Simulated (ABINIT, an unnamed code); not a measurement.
**BN (P6_3/mmc): response to strain, field and displacements**

Wanted: the second derivatives of the energy of BN (P6_3/mmc) by strain, field and displacement.

Method: DFT LDA, scalar-relativistic, plane waves, PseudoDojo norm-conserving pseudopotentials, in ABINIT 10.8.3.

The database entry behind the starting cell differs from later determinations by our own check (about 0.3 % short, minor phase), so it need not match the best structure at ambient conditions.

**1. The structure**

It takes space group P6_3/mmc (No. 194, hexagonal). Conventional cell: a = 2.498 Å, b = 2.498 Å, c = 6.636 Å, α = 90.00°, β = 90.00°, γ = 120.00°. B has 3 N at 1.44 Å nearest. N has 3 B at 1.44 Å nearest. Farther neighbours and most contacts between anions are not listed.

As a file:

```
B N
1.0
     2.49824    0.00000    0.00000
    -1.24912    2.16354    0.00000
     0.00000    0.00000    6.63570
B N
2 2
Direct
  0.33333 0.66667 0.25000
  0.66667 0.33333 0.75000
  0.33333 0.66667 0.75000
  0.66667 0.33333 0.25000
```

**2. A probe with smearing**

A first run with smearing and empty bands tells whether the crystal has a gap, which decides between fixed occupations and smearing later on.

probe.abi reads:

```
# ground state
tolvrs 1.0d-08
prtden 1
prtwf 1

# basis, mesh and filling
ecut 44.0
ecutsm 3.0
ngkpt 9 9 4
nshiftk 1
shiftk 0.0 0.0 0.0
istwfk *1
occopt 7
tsmear 0.005
nband 14
nstep 100
diemac 9.0
prtebands 0
prtgsr 0
useylm 1

# cell and atoms
acell 3*1.0 Angstrom
rprim 
    2.498239997 0.0 0.0
    -1.249119999 2.163539302 0.0
    0.0 0.0 6.6357
ntypat 2
znucl 5 7
natom 4
typat 1 1 2 2
xred 
    1/3 2/3 0.25
    2/3 1/3 0.75
    1/3 2/3 0.75
    2/3 1/3 0.25
pp_dirpath "./pseudo"
pseudos "B.upf, N.upf"
```

Started as:

```bash
$ OMP_NUM_THREADS=1 mpirun -n 8 abinit probe.abi > probe.log
```

Numbers of over 12 decimals in the logs are rounded to 6 here.

probe.abo, the main output file:

```text
[banners, grids, parts of the stress and lines that vanish by symmetry left out]
- input  file    -> probe.abi
- output file    -> probe.abo
- root for input  files -> probei
[...]
Symmetries : space group P6_3/m m c (#194); Bravais hP (primitive hexag.)
[...]
mpw =        3405          nfft =       72000          nkpt =          36
[...]
== DATASET  1 ==================================================================
[...]
cutoff_energies: {ecut:  44.0, pawecutdg:  -1.0, }
[...]
ETOT  1  -26.659887136656    -2.666E+01 1.255E-01 9.596E+02
 ETOT  2  -26.708349621083    -4.846E-02 3.696E-02 4.509E+02
 ETOT  3  -26.837745941126    -1.294E-01 1.667E-02 2.321E+01
 ETOT  4  -26.842512975015    -4.767E-03 1.353E-02 1.508E-01
 ETOT  5  -26.842523530254    -1.056E-05 1.453E-03 1.187E-03
 ETOT  6  -26.842523612534    -8.228E-08 3.508E-03 5.286E-05
 ETOT  7  -26.842523621927    -9.393E-09 1.214E-03 8.278E-08
 ETOT  8  -26.842523621936    -8.988E-12 7.301E-04 2.073E-10
 At SCF step    8       vres2   =  2.07E-10 < tolvrs=  1.00E-08 =>converged.
[...]
sigma(1 1)=  1.36722132E-04  sigma(3 2)=  0.00000000E+00
  sigma(2 2)=  1.36722133E-04  sigma(3 1)=  0.00000000E+00
  sigma(3 3)=  1.90326963E-05  sigma(2 1)=  1.10480508E-12
[...]
convergence: {deltae: -8.988E-12, res2:  2.073E-10, residm:  7.301E-04, diffor: null, }
etotal    :  -2.68425236E+01
[...]
sigma(1 1)=  1.36722132E-04  sigma(3 2)=  0.00000000E+00
  sigma(2 2)=  1.36722133E-04  sigma(3 1)=  0.00000000E+00
  sigma(3 3)=  1.90326963E-05  sigma(2 1)=  1.10480508E-12
[...]
- sigma(1 1)=  4.02250400E+00  sigma(3 2)=  0.00000000E+00
- sigma(2 2)=  4.02250402E+00  sigma(3 1)=  0.00000000E+00
- sigma(3 3)=  5.59961258E-01  sigma(2 1)=  3.25044878E-08
[...]
fcart      4.1065641120E-27  2.3445822747E-26 -0.0000000000E+00
           strten      1.3672213211E-04  1.3672213278E-04  1.9032696314E-05
================================================================================

[key lines of the parts left out:]
pressure_GPa:  -2.8683E+00
```

It took 7.7 s on 8 MPI ranks of Arm Neoverse V2, shared host; 61 s of CPU time.

Read from the output:

```
volume per atom   : 8.967 Å³
pressure          : -2.868 GPa
gap on the k-mesh : 4.257 eV
```

A gap of 4.3 eV opens on this mesh, so the crystal is taken as an insulator.

**3. Relaxing the cell and atoms**

The harmonic expansion needs vanishing forces, and a free crystal bears no stress, so cell and atoms are brought to rest. Stress is more sensitive to the basis than forces are: the last 3 Ha under the cutoff are smoothed with ecutsm.

relax.abi reads:

```
# relaxation
ionmov 2
optcell 2
dilatmx 1.08
ntime 40
tolmxf 1.0d-05
tolvrs 1.0d-14
prtwf 0
prtden 0
chksymtnons 0

# basis, mesh and filling
ecut 44.0
ecutsm 3.0
ngkpt 9 9 4
nshiftk 1
shiftk 0.0 0.0 0.0
istwfk *1
occopt 1
nband 8
nstep 100
diemac 9.0
prtebands 0
prtgsr 0
useylm 1

# cell and atoms
acell 3*1.0 Angstrom
rprim 
    2.498239997 0.0 0.0
    -1.249119999 2.163539302 0.0
    0.0 0.0 6.6357
ntypat 2
znucl 5 7
natom 4
typat 1 1 2 2
xred 
    1/3 2/3 0.25
    2/3 1/3 0.75
    1/3 2/3 0.75
    2/3 1/3 0.25
pp_dirpath "./pseudo"
pseudos "B.upf, N.upf"
```

Started as:

```bash
$ OMP_NUM_THREADS=1 mpirun -n 8 abinit relax.abi > relax.log
```

relax.abo, the main output file:

```text
[banners, grids, parts of the stress and lines that vanish by symmetry left out]
- input  file    -> relax.abi
- output file    -> relax.abo
- root for input  files -> relaxi
[...]
Symmetries : space group P6_3/m m c (#194); Bravais hP (primitive hexag.)
[...]
mpw =        4295          nfft =       92160          nkpt =          36
[...]
== DATASET  1 ==================================================================
[...]
cutoff_energies: {ecut:  44.0, pawecutdg:  -1.0, }
[...]
ETOT  1  -26.656895076639    -2.666E+01 2.351E-01 1.034E+03
 ETOT  2  -26.781975954977    -1.251E-01 8.624E-04 2.585E+02
 ETOT  3  -26.835428752578    -5.345E-02 7.481E-04 4.134E+01
 ETOT  4  -26.842508621467    -7.080E-03 7.478E-05 1.497E-01
 ETOT  5  -26.842522982760    -1.436E-05 2.684E-06 4.514E-03
[...]
At SCF step   13       vres2   =  7.59E-16 < tolvrs=  1.00E-14 =>converged.
[...]
sigma(1 1)=  1.36723664E-04  sigma(3 2)=  0.00000000E+00
  sigma(2 2)=  1.36723664E-04  sigma(3 1)=  0.00000000E+00
  sigma(3 3)=  1.90352132E-05  sigma(2 1)=  1.10480686E-12
[...]
convergence: {deltae: -1.776E-13, res2:  7.586E-16, residm:  1.353E-17, diffor: null, }
etotal    :  -2.68425236E+01
[...]
ETOT  1  -26.841692858950    -2.684E+01 9.381E-05 1.135E+01
[...]
At SCF step   11       vres2   =  3.01E-15 < tolvrs=  1.00E-14 =>converged.
[...]
sigma(1 1)= -1.58515573E-05  sigma(3 2)=  0.00000000E+00
  sigma(2 2)= -1.58515566E-05  sigma(3 1)=  0.00000000E+00
  sigma(3 3)=  1.82137289E-05  sigma(2 1)=  1.08858140E-12
[...]
convergence: {deltae: -1.421E-14, res2:  3.008E-15, residm:  1.058E-17, diffor: null, }
etotal    :  -2.68426471E+01
[...]
ETOT  1  -26.842647138285    -2.684E+01 8.346E-07 5.470E-02
[...]
At SCF step   10       vres2   =  7.53E-17 < tolvrs=  1.00E-14 =>converged.
[...]
sigma(1 1)= -1.09083070E-06  sigma(3 2)=  0.00000000E+00
  sigma(2 2)= -1.09083004E-06  sigma(3 1)=  0.00000000E+00
  sigma(3 3)=  1.78994700E-05  sigma(2 1)=  1.09136366E-12
[...]
convergence: {deltae: -3.695E-13, res2:  7.535E-17, residm:  5.628E-19, diffor: null, }
etotal    :  -2.68426508E+01
[...]
ETOT  1  -26.842654184582    -2.684E+01 1.327E-04 1.304E-02
[...]
At SCF step   10       vres2   =  1.76E-16 < tolvrs=  1.00E-14 =>converged.
[...]
sigma(1 1)=  1.07153185E-05  sigma(3 2)=  0.00000000E+00
  sigma(2 2)=  1.07153192E-05  sigma(3 1)=  0.00000000E+00
  sigma(3 3)=  1.69264462E-05  sigma(2 1)=  1.09575387E-12
[...]
convergence: {deltae: -1.670E-13, res2:  1.759E-16, residm:  4.041E-19, diffor: null, }
etotal    :  -2.68426559E+01
[...]
ETOT  1  -26.842606687934    -2.684E+01 3.779E-04 3.797E-01
[...]
sigma(1 1)=  2.93254690E-05  sigma(3 2)=  0.00000000E+00
  sigma(2 2)=  2.93254697E-05  sigma(3 1)=  0.00000000E+00
[...]
convergence: {deltae:  5.613E-13, res2:  1.378E-15, residm:  4.376E-18, diffor: null, }
etotal    :  -2.68426694E+01
[...]
ETOT  1  -26.842428183942    -2.684E+01 4.400E-03 1.780E+00
[...]
convergence: {deltae:  1.066E-14, res2:  1.226E-16, residm:  1.163E-17, diffor: null, }
etotal    :  -2.68426852E+01
[...]
ETOT  1  -26.842423389002    -2.684E+01 1.082E-03 2.088E+00
[...]
convergence: {deltae: -2.842E-13, res2:  1.081E-16, residm:  2.392E-18, diffor: null, }
etotal    :  -2.68426957E+01
[...]
ETOT  1  -26.842668961223    -2.684E+01 1.373E+00 2.822E-01
[...]
convergence: {deltae: -5.009E-13, res2:  3.848E-15, residm:  5.297E-18, diffor: null, }
etotal    :  -2.68426985E+01
[...]
ETOT  1  -26.842698484126    -2.684E+01 2.116E-09 2.399E-03
[...]
At SCF step    9       vres2   =  2.01E-15 < tolvrs=  1.00E-14 =>converged.
[...]
sigma(2 2)=  1.07178970E-07  sigma(3 1)=  0.00000000E+00
  sigma(3 3)= -9.00939536E-08  sigma(2 1)=  1.13932536E-12
[...]
convergence: {deltae: -1.705E-13, res2:  2.008E-15, residm:  2.305E-19, diffor: null, }
etotal    :  -2.68426988E+01
[...]
ETOT  1  -26.842698731658    -2.684E+01 4.535E-11 2.011E-04
[...]
ETOT  8  -26.842698761645     8.384E-13 3.711E-18 1.117E-14
 ETOT  9  -26.842698761645    -1.741E-13 2.770E-19 1.847E-17
 At SCF step    9       vres2   =  1.85E-17 < tolvrs=  1.00E-14 =>converged.
[...]
sigma(1 1)= -7.45728360E-09  sigma(3 2)=  0.00000000E+00
  sigma(2 2)= -7.45658938E-09  sigma(3 1)=  0.00000000E+00
  sigma(3 3)= -3.91410507E-09  sigma(2 1)=  1.13910865E-12
[...]
convergence: {deltae: -1.741E-13, res2:  1.847E-17, residm:  2.770E-19, diffor: null, }
etotal    :  -2.68426988E+01
[...]
At Broyd/MD step  10, gradients are converged :
[...]
sigma(1 1)= -7.45728360E-09  sigma(3 2)=  0.00000000E+00
  sigma(2 2)= -7.45658938E-09  sigma(3 1)=  0.00000000E+00
  sigma(3 3)= -3.91410507E-09  sigma(2 1)=  1.13910865E-12
[...]
- sigma(1 1)= -2.19400858E-04  sigma(3 2)=  0.00000000E+00
- sigma(2 2)= -2.19380434E-04  sigma(3 1)=  0.00000000E+00
- sigma(3 3)= -1.15156947E-04  sigma(2 1)=  3.35137335E-08
[...]
fcart      2.2897602647E-27  5.5523735629E-27 -0.0000000000E+00
           strten     -7.4572835997E-09 -7.4565893781E-09 -3.9141050713E-09
================================================================================

[key lines of the parts left out:]
pressure_GPa:   1.8465E-04
Total energy (etotal) [Ha]= -2.68426987616452E+01
```

Run time: 44 s. Hardware: 8 MPI ranks; 5.9 min of CPU time.

Relaxation path:

| step | energy less that of the first step (eV) | largest force (eV/Å) | volume (Å³) |
| --- | --- | --- | --- |
| 1 | 0.0000 | 0.0000 | 35.87 |
| 2 | -0.0034 | 0.0000 | 35.55 |
| 3 | -0.0035 | 0.0000 | 35.56 |
| 4 | -0.0036 | 0.0000 | 35.54 |
| 5 | -0.0040 | 0.0000 | 35.39 |
| 6 | -0.0044 | 0.0000 | 35.12 |
| 7 | -0.0047 | 0.0000 | 34.87 |
| 8 | -0.0048 | 0.0000 | 34.80 |
| 9 | -0.0048 | 0.0000 | 34.81 |
| 10 | -0.0048 | 0.0000 | 34.81 |

| conventional cell, symmetrised | before | after | change |
| --- | --- | --- | --- |
| a (Å) | 2.498 | 2.489 | -0.4 % |
| b (Å) | 2.498 | 2.489 | -0.4 % |
| c (Å) | 6.636 | 6.488 | -2.2 % |
| volume (Å³/atom) | 8.97 | 8.70 | -2.9 % |

The relaxed structure:

```cif
data_structure
_symmetry_space_group_name_H-M 'P 1'
_symmetry_Int_Tables_number 1
_cell_length_a 2.4891
_cell_length_b 2.4891
_cell_length_c 6.4880
_cell_angle_alpha 90.000
_cell_angle_beta 90.000
_cell_angle_gamma 120.000
_cell_volume 34.81
loop_
_atom_site_label
_atom_site_type_symbol
_atom_site_fract_x
_atom_site_fract_y
_atom_site_fract_z
_atom_site_occupancy
B1 B 0.33333 0.66667 0.25000 1
B2 B 0.66667 0.33333 0.75000 1
N3 N 0.33333 0.66667 0.75000 1
N4 N 0.66667 0.33333 0.25000 1
```

Numbers from this step:

```yaml
volume_per_atom: 8.703 Å³
pressure: 1.85e-4 GPa
```

The volume changes by -2.9 % in this run and stands -2.9 % from the first cell.

**4. Self-consistent run for the response**

The response is built on these wavefunctions, so the potential is converged far more tightly than an energy would need. The mesh is shifted off Γ, since shifted meshes converge sums over the zone faster. ecutsm smooths the kinetic energy at the cutoff, which the strain response needs since the basis changes with the cell.

gs.abi reads:

```
# ground state
tolvrs 1.0d-16
prtden 1
prtwf 1

# basis, mesh and filling
ecut 44.0
ecutsm 3.0
ngkpt 9 9 4
nshiftk 1
shiftk 0.0 0.0 0.5
istwfk *1
occopt 1
nband 8
nstep 100
diemac 9.0
prtebands 0
prtgsr 0
useylm 1

# cell and atoms
acell 3*1.0 Angstrom
rprim 
    2.48914528 0.0 0.0
    -1.24457264 2.155663046 0.0
    0.0 0.0 6.488043411
ntypat 2
znucl 5 7
natom 4
typat 1 1 2 2
xred 
    1/3 2/3 0.25
    2/3 1/3 0.75
    1/3 2/3 0.75
    2/3 1/3 0.25
pp_dirpath "./pseudo"
pseudos "B.upf, N.upf"
```

Started as:

```bash
$ OMP_NUM_THREADS=1 mpirun -n 8 abinit gs.abi > gs.log
```

gs.abo, the main output file:

```text
[banners, grids, parts of the stress and lines that vanish by symmetry left out]
- input  file    -> gs.abi
- output file    -> gs.abo
- root for input  files -> gsi
[...]
Symmetries : space group P6_3/m m c (#194); Bravais hP (primitive hexag.)
[...]
mpw =        3294          nfft =       67500          nkpt =          24
[...]
== DATASET  1 ==================================================================
[...]
cutoff_energies: {ecut:  44.0, pawecutdg:  -1.0, }
[...]
ETOT  1  -26.665961872378    -2.667E+01 2.853E-01 7.790E+02
 ETOT  2  -26.784668779377    -1.187E-01 1.505E-03 1.870E+02
 ETOT  3  -26.835742845615    -5.107E-02 1.294E-03 2.922E+01
 ETOT  4  -26.842683523415    -6.941E-03 7.225E-05 1.225E-01
 ETOT  5  -26.842698009431    -1.449E-05 3.716E-06 4.071E-03
[...]
ETOT 13  -26.842698859608     1.812E-13 3.332E-17 2.659E-15
 ETOT 14  -26.842698859608    -7.816E-14 1.717E-18 9.815E-17
 At SCF step   14       vres2   =  9.82E-17 < tolvrs=  1.00E-16 =>converged.
[...]
sigma(1 1)= -9.32045181E-09  sigma(3 2)=  0.00000000E+00
  sigma(2 2)= -9.31958233E-09  sigma(3 1)=  0.00000000E+00
  sigma(3 3)=  6.21345627E-09  sigma(2 1)=  0.00000000E+00
[...]
convergence: {deltae: -7.816E-14, res2:  9.815E-17, residm:  1.717E-18, diffor: null, }
etotal    :  -2.68426989E+01
[...]
sigma(1 1)= -9.32045181E-09  sigma(3 2)=  0.00000000E+00
  sigma(2 2)= -9.31958233E-09  sigma(3 1)=  0.00000000E+00
  sigma(3 3)=  6.21345627E-09  sigma(2 1)=  0.00000000E+00
[...]
- sigma(1 1)= -2.74217160E-04  sigma(3 2)=  0.00000000E+00
- sigma(2 2)= -2.74191579E-04  sigma(3 1)=  0.00000000E+00
- sigma(3 3)=  1.82806195E-04  sigma(2 1)=  0.00000000E+00
[...]
fcart     -6.8692807911E-28 -3.5693830028E-27 -0.0000000000E+00
           strten     -9.3204518140E-09 -9.3195823342E-09  6.2134562660E-09
================================================================================

[key lines of the parts left out:]
pressure_GPa:   1.2187E-04
```

The job ended after 5 s (8 MPI ranks; 39 s of CPU time).

Read from the output:

```yaml
pressure: 1.22e-4 GPa
```

The cell stands at 1.2e-4 GPa, close enough for phonons.

**5. Empty bands**

Empty bands on the ground state's density check that the gap assumed so far is there in this cell.

gap.abi reads:

```
# empty bands on the ground state's density
iscf -2
getden_filepath "gso_DEN"
tolwfr 1.0d-12
nbdbuf 2
prtwf 0

# basis, mesh and filling
ecut 44.0
ecutsm 3.0
ngkpt 9 9 4
nshiftk 1
shiftk 0.0 0.0 0.0
istwfk *1
occopt 1
nband 12
nstep 100
diemac 9.0
prtebands 0
prtgsr 0
useylm 1

# cell and atoms
acell 3*1.0 Angstrom
rprim 
    2.48914528 0.0 0.0
    -1.24457264 2.155663046 0.0
    0.0 0.0 6.488043411
ntypat 2
znucl 5 7
natom 4
typat 1 1 2 2
xred 
    1/3 2/3 0.25
    2/3 1/3 0.75
    1/3 2/3 0.75
    2/3 1/3 0.25
pp_dirpath "./pseudo"
pseudos "B.upf, N.upf"
```

Started as:

```bash
$ OMP_NUM_THREADS=1 mpirun -n 8 abinit gap.abi > gap.log
```

gap.abo, the main output file:

```text
[banners, grids, parts of the stress and lines that vanish by symmetry left out]
- input  file    -> gap.abi
- output file    -> gap.abo
- root for input  files -> gapi
[...]
Symmetries : space group P6_3/m m c (#194); Bravais hP (primitive hexag.)
[...]
mpw =        3302          nfft =       67500          nkpt =          36
[...]
== DATASET  1 ==================================================================
[...]
cutoff_energies: {ecut:  44.0, pawecutdg:  -1.0, }
[...]
-outvars: echo values of variables after computation
            acell      1.8897261259E+00  1.8897261259E+00  1.8897261259E+00 Bohr
================================================================================
```

The job ended after 6 s (8 MPI ranks; 48 s of CPU time).

Read from the output:

```yaml
gap_on_the_k_mesh: 4.252 eV
```

In this cell the gap on the mesh is 4.3 eV, indirect (smallest direct 4.5 eV), so fixed occupations hold.

(Continued in part 2 of 3.)

[Host names and launcher messages were left out of these logs when they were recorded.]

[Logs are printed without paths, hosts, clocks, repeated set-up lines and the standing remarks that a program may print on its own settings, such as how far it seeks lower states.]

[Hosts, paths, dates, database ids (printed as entryN), source tags and the programs' standing remarks are cut or masked in the printed files.]
